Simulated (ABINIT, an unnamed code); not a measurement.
# K2S (Fm-3m): G0W0 with ABINIT, start to end, part 3 of 3

Aim: the G0W0 gap of K2S (Fm-3m) on PBE, step by step.

ABINIT 10.8.3.22 (patched build); PBE and many-body steps on it, plane waves. Known limits of the many-body steps: not at the basis limit; coarse k mesh.

So far. Step 4 (Empty states on the mesh, 2×2×2 mesh, 192 bands): On this mesh the gap is 2.395 eV. Step 5 (Screening, 2×2×2 mesh, 176 bands, screening to 176.9 eV): Local fields lower ε∞ by 18 %. On a Γ-centred mesh this coarse the value itself is usually too large, while a short band sum pulls it down.

## 6. Self-energy, 2×2×2 mesh, 176 bands, screening to 176.9 eV

The self-energy is evaluated for the states that the input lists, and the levels follow from it, in one-shot runs by the linearised quasiparticle equation.

This step: G0W0 on PBE, plane waves, norm-conserving pseudopotentials.

run.abi reads:

```
acell 3*1.0 Angstrom
rprim 
  -0.000000000000 3.695500000000 3.695500000000
  3.695500000000 -0.000000000000 3.695500000000
  3.695500000000 3.695500000000 -0.000000000000
ntypat 2
znucl 19 16
natom 3
typat 1 1 2
xred 
  0.250000000000 0.250000000000 0.250000000000
  0.750000000000 0.750000000000 0.750000000000
  0.000000000000 0.000000000000 0.000000000000
pp_dirpath "pseudos"
pseudos "K.upf, S.upf"
ecut 33
ngkpt 2 2 2
nshiftk 1
shiftk 0 0 0
kptopt 1
chksymbreak 0
istwfk *1
occopt 1
irdwfk 1
optdriver 4
nband 176
gwcalctyp 0
ecutsigx 33
symsigma 1
nkptgw 2
kptgw 
  0.5000000000 0.5000000000 0.0000000000
  0.0000000000 0.0000000000 0.0000000000
bdgw 
  11 14
  10 15
ecuteps 6.5
irdscr 1
ppmodel 1
indata_prefix "in"
outdata_prefix "out"
tmpdata_prefix "tmp"
```

Run with:

```bash
$ abinit run.abi > log
```

Numbers of over 12 decimals in the logs are rounded to 6 here.

The log of the run:

```text
.Version 10.8.3.22 of ABINIT. v10.8.2 released Aug 2026.

 Symmetries : space group Fm -3 m (#225); Bravais cF (face-center cubic)
[... echo of the input left out ...]
== DATASET  1 ==================================================================
-   mpi_nproc: 1, omp_nthreads: -1 (-1 if OMP is not activated)

--- !DatasetInfo
iteration_state: {dtset: 1, }
dimensions: {natom: 3, nkpt: 3, mband: 176, nsppol: 1, nspinor: 1, nspden: 1, mpw: 6218, }
cutoff_energies: {ecut:  33.0, pawecutdg:  -1.0, }
electrons: {nelect:   2.40000000E+01, charge:   0.00000000E+00, occopt:   1.00000000E+00, tsmear:   1.00000000E-02, }

 SIGMA: Calculation of the GW corrections

 Based on a program developped by R.W. Godby, V. Olevano, G. Onida, and L. Reining.
 Incorporated in ABINIT by V. Olevano, G.-M. Rignanese, and M. Torrent.
.Using double precision arithmetic ; gwpc =  8

[... cell and pseudopotentials left out ...]
--------------------------------------------------------------------------------

 ==== K-mesh for the wavefunctions ====
 Number of points in the irreducible wedge :     3
[... list of points left out ...]
 Together with 48 symmetry operations and time-reversal symmetry
 yields     8 points in the full Brillouin Zone.

 ==== Q-mesh for screening function ====
 Number of points in the irreducible wedge :     3
[... list of points left out ...]
 Together with 48 symmetry operations and time-reversal symmetry
 yields     8 points in the full Brillouin Zone.

 vcoul_init : cutoff-mode = AUXILIARY_FUNCTION
 q-points for optical limit:   1
     1)      0.000010    0.000020    0.000030
 setmesh: FFT mesh size selected  =    54x   54x   54
          total number of points  =       157464

 Number of electrons calculated from density =   24.0000; Expected =   24.0000
 average of density, n =  0.035234
 r_s =    1.8923
 omega_plasma =   18.1067 [eV]

 === KS Band Gaps ===
  >>>> For spin  1
   Minimum direct gap =   2.5968 [eV], located at k-point      :   0.0000  0.0000  0.0000
   Fundamental gap    =   2.3953 [eV], Top of valence bands at :   0.5000  0.5000  0.0000
                                       Bottom of conduction at :   0.0000  0.0000  0.0000
 SIGMA fundamental parameters:
 PLASMON POLE MODEL  1
 number of plane-waves for SigmaX                 6183
 number of plane-waves for SigmaC and W            537
 number of plane-waves for wavefunctions          6183
 number of bands                                   176
 number of independent spin polarizations            1
 number of spinorial components                      1
 number of k-points in IBZ                           3
 number of q-points in IBZ                           3
 number of symmetry operations                      48
 number of k-points in BZ                            8
 number of q-points in BZ                            8
 number of frequencies for dSigma/dE                 9
 frequency step for dSigma/dE [eV]                0.25
 number of omega for Sigma on real axis              0
 max omega for Sigma on real axis  [eV]           0.00
 zcut for avoiding poles [eV]                     0.10

 EPSILON^-1 parameters (SCR file):
 dimension of the eps^-1 matrix on file            537
 dimension of the eps^-1 matrix used               537
 number of plane-waves for wavefunctions          6183
 number of bands                                   176
 number of q-points in IBZ                           3
 number of frequencies                               2
 number of real frequencies                          1
 number of imag frequencies                          1

 matrix elements of self-energy operator (all in [eV])

 Perturbative Calculation

--- !SelfEnergy_ee
iteration_state: {dtset: 1, }
kpoint     : [   0.500,    0.500,    0.000, ]
spin       : 1
KS_gap     :    3.516
QP_gap     :    5.015
Delta_QP_KS:    1.499
data: !SigmaeeData |
     Band     E0 <VxcDFT>   SigX SigC(E0)      Z dSigC/dE  Sig(E)    E-E0       E
       11   1.680 -12.042 -15.038   1.621   0.776  -0.288 -13.110  -1.067   0.613
       12   1.680 -12.042 -15.038   1.621   0.776  -0.288 -13.110  -1.067   0.613
       13   5.196  -5.893  -2.507  -2.875   0.845  -0.184  -5.461   0.432   5.628
       14   6.983  -8.456  -3.827  -3.179   0.833  -0.200  -7.248   1.208   8.191

--- !SelfEnergy_ee
iteration_state: {dtset: 1, }
kpoint     : [   0.000,    0.000,    0.000, ]
spin       : 1
KS_gap     :    2.597
QP_gap     :    4.086
Delta_QP_KS:    1.489
data: !SigmaeeData |
     Band     E0 <VxcDFT>   SigX SigC(E0)      Z dSigC/dE  Sig(E)    E-E0       E
       10   1.479 -11.640 -14.598   1.613   0.785  -0.274 -12.696  -1.056   0.423
       11   1.479 -11.640 -14.598   1.613   0.785  -0.274 -12.696  -1.056   0.423
       12   1.479 -11.640 -14.598   1.613   0.785  -0.274 -12.696  -1.056   0.423
       13   4.075  -6.259  -2.801  -2.943   0.841  -0.189  -5.826   0.433   4.509
       14   7.147  -8.988  -4.067  -3.161   0.833  -0.200  -7.521   1.466   8.613
       15   7.147  -8.988  -4.067  -3.161   0.833  -0.200  -7.521   1.466   8.613

== END DATASET(S) ==============================================================
================================================================================

 -outvars: echo values of variables after computation  --------
           etotal      0.0000000000E+00
            nband         176
             nkpt           3
          spgroup         225
 [... the other variables as echoed above ...]

 Calculation completed.
```

Numbers from this step:

```
G0W0 gap on the points computed              : 3.896 eV
starting gap on the mesh                     : 2.395 eV
k of the valence top                         : 0.5, 0.5, 0
k of the conduction bottom                   : 0, 0, 0
Z at the valence top                         : 0.776
Z at the conduction bottom                   : 0.841
least direct G0W0 gap on the computed points : 4.086 eV
```

The gap on the mesh goes from 2.40 eV to 3.90 eV, a correction of +1.50 eV.

Limits: finite bands, cutoff and mesh; coarse k mesh. v1 is the top filled band, c1 the lowest empty one. Levels before and after the correction, in eV, zero at the valence-band top of each column:

```csv
,conduction bottom,valence top
Kohn-Sham,2.40,0.00
G0W0,3.90,0.00
```

```csv
,level,energy (eV)
Kohn-Sham,(0.5 0.5 0) v2-v1,0.000
Kohn-Sham,(0.5 0.5 0) c1,3.516
Kohn-Sham,(0.5 0.5 0) c2,5.303
Kohn-Sham,Γ v3-v1,-0.201
Kohn-Sham,Γ c1,2.395
Kohn-Sham,Γ c2-c3,5.467
G0W0,(0.5 0.5 0) v2-v1,0.000
G0W0,(0.5 0.5 0) c1,5.015
G0W0,(0.5 0.5 0) c2,7.578
G0W0,Γ v3-v1,-0.190
G0W0,Γ c1,3.896
G0W0,Γ c2-c3,8.000
```

## 8. Summary of results

```json
{
  "PBE gap": "2.40 eV, indirect",
  "G0W0 gap on the mesh": "3.90 eV",
  "GW settings": "2×2×2 mesh, 176 bands, screening to 176.9 eV, Godby-Needs plasmon pole",
  "known limits": "not at the basis limit; coarse k mesh"
}
```

In words: G0W0 moves the gap on the mesh from 2.40 eV to 3.90 eV (+1.50 eV), with Z of 0.78 and 0.84 at the edges. Local fields lower the RPA ε∞ on this mesh from 4.18 to 3.41; a Γ-centred mesh this coarse tends to raise both, most where the direct gap is narrow, while a short band sum lowers them. Only 2 of the mesh's irreducible points were corrected, so a valley elsewhere could overtake. Bands and cutoff are finite, so the gap is not at the basis limit. The miss can reach some tenths of an eV and take either sign; the mesh is an error of its own. In the G0W0 run levels were corrected at 2 k points alone, so a gap called «on the mesh» is the least over those, and an edge elsewhere would be missed. The 2×2×2 mesh is coarse for this cell, which bears on the long-range parts of exchange and screening.

[Paths, hosts, dates, memory and timing lines, banners, echoed tables and standing remarks are left out of the program output.]

[Logs are printed without paths, hosts, clocks, repeated set-up lines and the standing remarks that a program may print on its own settings, such as how far it seeks lower states.]

[Runs of the session that timed out or met a known fault of the program may be left out.]

[Hosts, paths, dates, database ids (printed as entryN), source tags and the programs' standing remarks are cut or masked in the printed files.]

[G0W0 gaps are taken among the corrected bands and points alone; a level outside them can change the order at an edge.]

[Where the unnamed code stands beside ABINIT at settings called matched, ABINIT's density can come from a denser mesh and the files from another edition; pairs whose starting gaps differed by over 0.03 eV were left out, so agreement reads better than it is.]
